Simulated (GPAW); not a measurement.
# Cost against accuracy in the optics of TiPt3

Aim: to see which settings the spectrum of TiPt3 depends on, and what each costs. The cell comes from an older database entry, whose edges can differ from later determinations, mostly by under a per cent.

Calculated with GPAW 26.7.0; DFT, revPBE, plane-wave PAW (GPAW data sets), scalar-relativistic, RPA, optical limit.

The database entry behind the starting cell is an old determination (1943), so it need not match the best structure at ambient conditions.

### 1. The structure

The structure is cubic, space group Pm-3m (No. 221). The conventional cell has a = 3.897 Å, b = 3.897 Å, c = 3.897 Å, α = 90.00°, β = 90.00°, γ = 90.00°. Pt has 8 Pt at 2.76 Å and 4 Ti at 2.76 Å nearest. Ti has 12 Pt at 2.76 Å nearest. Farther neighbours are not listed.

As a file:

```cif
data_structure
_symmetry_space_group_name_H-M 'P 1'
_symmetry_Int_Tables_number 1
_cell_length_a 3.8970
_cell_length_b 3.8970
_cell_length_c 3.8970
_cell_angle_alpha 90.000
_cell_angle_beta 90.000
_cell_angle_gamma 90.000
_cell_volume 59.18
loop_
_atom_site_label
_atom_site_type_symbol
_atom_site_fract_x
_atom_site_fract_y
_atom_site_fract_z
_atom_site_occupancy
Pt1 Pt 0.50000 0.50000 0.00000 1
Pt2 Pt 0.50000 0.00000 0.50000 1
Pt3 Pt 0.00000 0.50000 0.50000 1
Ti4 Ti 0.00000 0.00000 0.00000 1
```

### 2. Ground state

First the ground state: is it a metal or has it a gap?

This step: DFT, revPBE, plane-wave PAW (GPAW data sets), scalar-relativistic, ground state (GPAW 26.7.0).

The input, gs.py:

```python
from ase import Atoms
from ase.dft.bandgap import bandgap
from gpaw import GPAW, PW, FermiDirac

atoms = Atoms(['Pt', 'Pt', 'Pt', 'Ti'],
              cell=[[3.897000000000, 0.000000000000, 0.000000000000],
                    [0.000000000000, 3.897000000000, 0.000000000000],
                    [0.000000000000, 0.000000000000, 3.897000000000]],
              scaled_positions=[[0.500000000000, 0.500000000000, 0.000000000000],
                                [0.500000000000, 0.000000000000, 0.500000000000],
                                [0.000000000000, 0.500000000000, 0.500000000000],
                                [0.000000000000, 0.000000000000, 0.000000000000]],
              pbc=[True, True, True])
atoms.calc = GPAW(mode=PW(450), xc='revPBE', kpts={'size': (6, 6, 6), 'gamma': True},
                  occupations=FermiDirac(0.05), maxiter=150, txt='gs.txt')
print('energy (eV)', atoms.get_potential_energy())
print('Fermi level (eV)', atoms.calc.get_fermi_level())
print('valence electrons', atoms.calc.get_number_of_electrons())
print('gap (eV)', bandgap(atoms.calc, output=None)[0])
print('direct gap (eV)', bandgap(atoms.calc, direct=True, output=None)[0])
atoms.calc.write('gs.gpw')
```

Command:

```sh
> OMP_NUM_THREADS=1 python gs.py
```

Numbers of over 12 decimals in the logs are rounded to 6 here.

Output:

```text
__  _  _
 | _ |_)|_||  |
 |__||  | ||/\| - 26.7.0

Versions:
  Python: 3.12.14
  ASE:    3.29.0
  Numpy:  2.5.5
  Scipy:  1.18.1
  Libxc:  7.0.0

Input parameters:
  mode=PW(ecut=450.000000),
  kpts=MonkhorstPack(size=(6, 6, 6), gamma=True),
  maxiter=150,
  occupations=Occupations(name='fermi-dirac', width=0.05, fixmagmom=False),
  xc=XC(name='revPBE')

Diagonalizing LCAO Hamiltonian
Converting LCAO to pw mode
[...]
|        ... |               |           |
|         21 |         9.028 |     2.000 |
|         22 |         9.028 |     2.000 |
[...]
|         36 |        14.668 |     0.000 |
|        ... |               |           |
|         39 |        24.656 |     0.000 |

No gap
No difference between direct/indirect transitions

--- standard output ---
energy (eV) -27.224860
Fermi level (eV) 12.676204
valence electrons 60.0
gap (eV) 0.0
direct gap (eV) 0.0
[key lines of the parts left out:]
Converged in 12 steps
Free energy:     -27.231900
dipole moment: (-25.819447, -25.819447, -25.819447)  # |e|*Ang
```

It took 13 s on 1 thread of Intel Xeon 6975P-C (Granite Rapids), shared host; peak memory 0.16 GiB.

Read-outs, printed or worked out from the files:

```
energy       : -27.22 eV
Fermi energy : 12.68 eV
electrons    : 60
```

There are states at the Fermi level within the smearing, so the occupations stay smeared and the carriers get a Drude term.

### 3. Bands for the response

At the fixed density, many empty bands are solved on the mesh of the response, since the spectrum sums over them.

This step: DFT, revPBE, plane-wave PAW (GPAW data sets), scalar-relativistic, bands at fixed density (GPAW 26.7.0).

The input, nscf.py:

```python
from ase.dft.bandgap import bandgap
from gpaw import GPAW, FermiDirac

calc = GPAW('gs.gpw').fixed_density(kpts={'size': (8, 8, 8), 'gamma': True}, nbands=66, convergence={'bands': 60},
                                    occupations=FermiDirac(0.05), txt='nscf.txt')
print('gap (eV)', bandgap(calc, output=None)[0])
print('direct gap (eV)', bandgap(calc, direct=True, output=None)[0])
print('top band over the Fermi level (eV)', min(calc.get_eigenvalues(kpt=k)[59] for k in range(len(calc.get_ibz_k_points()))) - calc.get_fermi_level())
calc.write('full.gpw', mode='all')
```

Command:

```sh
> OMP_NUM_THREADS=1 python nscf.py
```

Output:

```text
Diagonalizing LCAO Hamiltonian
Converting LCAO to pw mode
convergence criteria:
- Maximum integral of absolute [eigenst]ate change: 4e-08 eV^2 / valence electron
maximum number of iterations: 150

SCF iterations
|iter     |      energy | eigst |  dens |
|iter:   1||             | +2.66 |       |
|iter:   2||             | +1.18 |       |
|iter:   3||             | -0.20 |       |
[...]
|iter:  10||             | -6.74 |       |
|iter:  11||             | -7.33 |       |
|iter:  12||             | -7.78c|       |
SCF steps: 12
  __  _  _
 | _ |_)|_||  |
 |__||  | ||/\| - 26.7.0

Versions:
  Python: 3.12.14
  ASE:    3.29.0
  Numpy:  2.5.5
  Scipy:  1.18.1
  Libxc:  7.0.0

Input parameters:
  mode=PW(ecut=450.000000),
  convergence={'bands': 60},
  gpts=array([20, 20, 20]),
  kpts=MonkhorstPack(size=(8, 8, 8), gamma=True),
  maxiter=150,
  nbands=66,
  occupations=Occupations(name='fermi-dirac', width=0.05, fixmagmom=False),
  parallel={},
  xc=XC(name='revPBE')

--- standard output ---
gap (eV) 0.0
direct gap (eV) 0.0
top band over the Fermi level (eV) 27.105799
```

It took 33 s on 1 thread; peak memory 0.21 GiB.

### 4. Dielectric function, RPA

Local fields let the induced charge screen the field inside the cell, which as a rule lowers ε, most along directions where the density is uneven.

This step: DFT, revPBE, plane-wave PAW (GPAW data sets), scalar-relativistic, RPA, optical limit (GPAW 26.7.0).

The input, df.py:

```python
from gpaw.response.df import DielectricFunction

df = DielectricFunction('full.gpw', frequencies={'type': 'nonlinear', 'domega0': 0.03, 'omega2': 8},
                        ecut=30,
                        eta=0.1,
                        nbands=60,
                        rate=0.03,
                        txt='df.txt')
for direction in ['x']:
    df.get_dielectric_function(xc='RPA', direction=direction, filename=f'df_{direction}.csv')
```

Command:

```sh
> OMP_NUM_THREADS=1 python df.py
```

Output:

```text
Using integrator: PointIntegrator
NonLinearFrequencyDescriptor(from 0.000 to 89.005 eV, 530 points)
Nonperiodic BCs:  [False False False]
Using integrator: PointIntegrator
NonLinearFrequencyDescriptor(from 0.000 to 89.005 eV, 530 points)
Nonperiodic BCs:  [False False False]
Using integrator: PointIntegrator

Calculating chi0 body with:
    Ground state adapter containing:
    Number of spins: 1
    Number of kpoints: 512
    Number of irreducible kpoints: 35
    Number of completely occupied states: 25
    Number of partially occupied states: 33

[...]
Integral kind: spectral function wings

Calculating drude chi0 with:
    Number of frequency points:530
    Plasma frequency decay rate: 0.03 eV

    Ground state adapter containing:
    Number of spins: 1
    Number of kpoints: 512
    Number of irreducible kpoints: 35
    Number of completely occupied states: 25
    Number of partially occupied states: 33

Symmetries of q_c:
    Direct symmetries (Uq -> q): 48
    Indirect symmetries (TUq -> q): 0
In total 48 allowed symmetries.

35 groups of equivalent kpoints. 93.1640625% reduction.

Integral kind: intraband
Plasma frequency:
[[3.31+0.j 0.  +0.j 0.  +0.j]
 [0.  +0.j 3.31+0.j 0.  +0.j]
 [0.  +0.j 0.  +0.j 3.31+0.j]]
```

Elapsed: 9.5 s, on 1 thread; peak memory 0.26 GiB.

The Im ε, E ∥ x has structure finer than the step of the table below, so its rows give means over 0.5 eV, whole bins alone (the curve runs from 0.305 to 15.0 eV). Peaks (eV: height): 0.78: 33.0, 1.88: 40.3, 2.39: 39.2.

Sum at mesh points, not converged in k. Im ε, E ∥ x against photon energy; means over each step:

```tsv
photon energy (eV)	Im ε, E ∥ x
1.0	27.9
1.5	29.2
2.0	34.6
2.5	36.5
3.0	25.8
3.5	17.1
4.0	10.9
4.5	8.18
5.0	6.38
5.5	5.76
6.0	4.75
6.5	4.63
7.0	4.29
7.5	4.50
8.0	3.86
8.5	3.60
9.0	3.67
9.5	3.47
10.0	2.60
10.5	2.56
11.0	2.10
11.5	1.68
12.0	1.87
12.5	1.97
13.0	1.63
13.5	1.76
14.0	1.39
14.5	1.50
```

### 5. Fewer bands

Against step 4, at the same geometry, the band count changes.

How many empty bands does the window need?

df.py: that of step 4 with these lines changed.

```diff
@@ -5,3 +5,3 @@
                         eta=0.1,
-                        nbands=60,
+                        nbands=40,
                         rate=0.03,
```

Command:

```sh
> OMP_NUM_THREADS=1 python df.py
```

Output:

```text
Using integrator: PointIntegrator
NonLinearFrequencyDescriptor(from 0.000 to 70.275 eV, 506 points)
Nonperiodic BCs:  [False False False]
Using integrator: PointIntegrator
NonLinearFrequencyDescriptor(from 0.000 to 70.275 eV, 506 points)
Nonperiodic BCs:  [False False False]
Using integrator: PointIntegrator

Calculating chi0 body with:
    Ground state adapter containing:
    Number of spins: 1
    Number of kpoints: 512
    Number of irreducible kpoints: 35
    Number of completely occupied states: 25
    Number of partially occupied states: 33

[...]
Integral kind: spectral function wings

Calculating drude chi0 with:
    Number of frequency points:506
    Plasma frequency decay rate: 0.03 eV

    Ground state adapter containing:
    Number of spins: 1
    Number of kpoints: 512
    Number of irreducible kpoints: 35
    Number of completely occupied states: 25
    Number of partially occupied states: 33

Symmetries of q_c:
    Direct symmetries (Uq -> q): 48
    Indirect symmetries (TUq -> q): 0
In total 48 allowed symmetries.

35 groups of equivalent kpoints. 93.1640625% reduction.

Integral kind: intraband
Plasma frequency:
[[3.31+0.j 0.  +0.j 0.  +0.j]
 [0.  +0.j 3.31+0.j 0.  +0.j]
 [0.  +0.j 0.  +0.j 3.31+0.j]]
```

Wall time 7.2 s (1 thread); peak memory 0.26 GiB.

The runs together. Im ε against photon energy; read off at these points:

```tsv
photon energy (eV)	base run	fewer bands
0.50	20.3	20.3
0.78	33.0	33.0
1.00	28.5	28.5
1.50	30.2	30.2
1.88	40.1	40.1
2.00	33.7	33.7
2.39	39.1	39.1
2.50	35.0	34.9
3.00	23.8	23.8
3.50	17.5	17.5
4.00	12.0	12.0
4.50	7.97	8.11
5.00	5.86	5.99
5.50	5.75	5.85
6.00	4.43	4.51
6.50	4.64	4.71
7.00	4.09	4.18
7.50	4.54	4.57
8.00	3.81	3.87
8.50	3.72	3.71
9.00	3.65	3.60
9.50	3.41	3.37
10.00	2.60	2.53
10.50	2.81	2.64
11.00	2.02	1.77
11.50	1.57	1.33
12.00	1.84	-
12.50	1.89	-
13.00	1.60	-
13.50	1.88	-
14.00	1.34	-
14.50	1.50	-
```

The most distinct maxima of the Im ε (base run) lie at 0.78, 1.88 and 2.39 eV, the highest at 1.88 eV. 

### 6. Tetrahedron sum

Tetrahedron integration interpolates energies linearly between mesh points.

df.py: that of step 5 with these lines changed.

```diff
@@ -5,3 +5,4 @@
                         eta=0.1,
-                        nbands=40,
+                        nbands=60,
+                        integrationmode='tetrahedron integration',
                         rate=0.03,
```

Command:

```sh
> OMP_NUM_THREADS=1 python df.py
```

Output:

```text
Using integrator: TetrahedronIntegrator
NonLinearFrequencyDescriptor(from 0.000 to 89.005 eV, 530 points)
Nonperiodic BCs:  [False False False]
Using integrator: TetrahedronIntegrator
NonLinearFrequencyDescriptor(from 0.000 to 89.005 eV, 530 points)
Nonperiodic BCs:  [False False False]
Using integrator: TetrahedronIntegrator

Calculating chi0 body with:
    Ground state adapter containing:
    Number of spins: 1
    Number of kpoints: 512
    Number of irreducible kpoints: 35
    Number of completely occupied states: 25
    Number of partially occupied states: 33

[...]
In total 48 allowed symmetries.

35 groups of equivalent kpoints. 93.1640625% reduction.

Calculating drude chi0 with:
    Number of frequency points:530
    Plasma frequency decay rate: 0.03 eV

    Ground state adapter containing:
    Number of spins: 1
    Number of kpoints: 512
    Number of irreducible kpoints: 35
    Number of completely occupied states: 25
    Number of partially occupied states: 33

Symmetries of q_c:
    Direct symmetries (Uq -> q): 48
    Indirect symmetries (TUq -> q): 0
In total 48 allowed symmetries.

35 groups of equivalent kpoints. 93.1640625% reduction.

Plasma frequency:
[[2.24+0.j 0.  +0.j 0.  +0.j]
 [0.  -0.j 2.24+0.j 0.  +0.j]
 [0.  +0.j 0.  +0.j 2.24+0.j]]
```

Elapsed: 13 s, on 1 thread; peak memory 0.27 GiB.

The tetrahedron sum gives smoother curves; where it departs from the point sum, at least one of the two isn't converged on this mesh.

The Im ε has structure finer than the step of the table below, so its rows give means over 0.5 eV, whole bins alone (the curve runs from 0.305 to 15.0 eV). Peaks (eV: height): base run 0.78: 33.0, 1.88: 40.3, 2.39: 39.2; tetrahedron sum 0.49: 175.

The runs together. The Im ε by photon energy; means over each step:

```tsv
photon energy (eV)	base run	tetrahedron sum
1.0	27.9	58.7
1.5	29.2	33.1
2.0	34.6	39.4
2.5	36.5	36.6
3.0	25.8	25.6
3.5	17.1	18.3
4.0	10.9	11.0
4.5	8.18	8.75
5.0	6.38	6.83
5.5	5.76	5.70
6.0	4.75	4.82
6.5	4.63	4.34
7.0	4.29	4.37
7.5	4.50	4.28
8.0	3.86	4.09
8.5	3.60	3.77
9.0	3.67	3.39
9.5	3.47	3.52
10.0	2.60	3.06
10.5	2.56	2.40
11.0	2.10	2.14
11.5	1.68	1.94
12.0	1.87	1.86
12.5	1.97	1.85
13.0	1.63	1.77
13.5	1.76	1.62
14.0	1.39	1.58
14.5	1.50	1.50
```

### 7. Outcome

The carriers' damping of 0.03 eV is typed, not computed; it shapes the response at the lowest energies. Spin-orbit coupling is left out although heavy atoms are present. In this version of GPAW the matrix elements of the optical limit are incomplete, which can lower ε − 1 by up to a tenth where first-row anions or d states rule, and shift it by more in d metals. GPAW's carrier term has the form −ωp²/(ω + i·rate)², which damps like twice the rate and fails at low energy, so the curves leave the lowest energies out. In the base run the sum runs over mesh points 0.20 Å⁻¹ apart with no interpolation, so peaks are partly noise of the mesh, and the Drude plasma energy, a sum over the Fermi surface, isn't converged.

[Machine, clock and banner lines and Python warnings are left out of the logs.]

[Logs are printed without paths, hosts, clocks, repeated set-up lines and the standing remarks that a program may print on its own settings, such as how far it seeks lower states.]

[Hosts, paths, dates, database ids (printed as entryN), source tags and the programs' standing remarks are cut or masked in the printed files.]
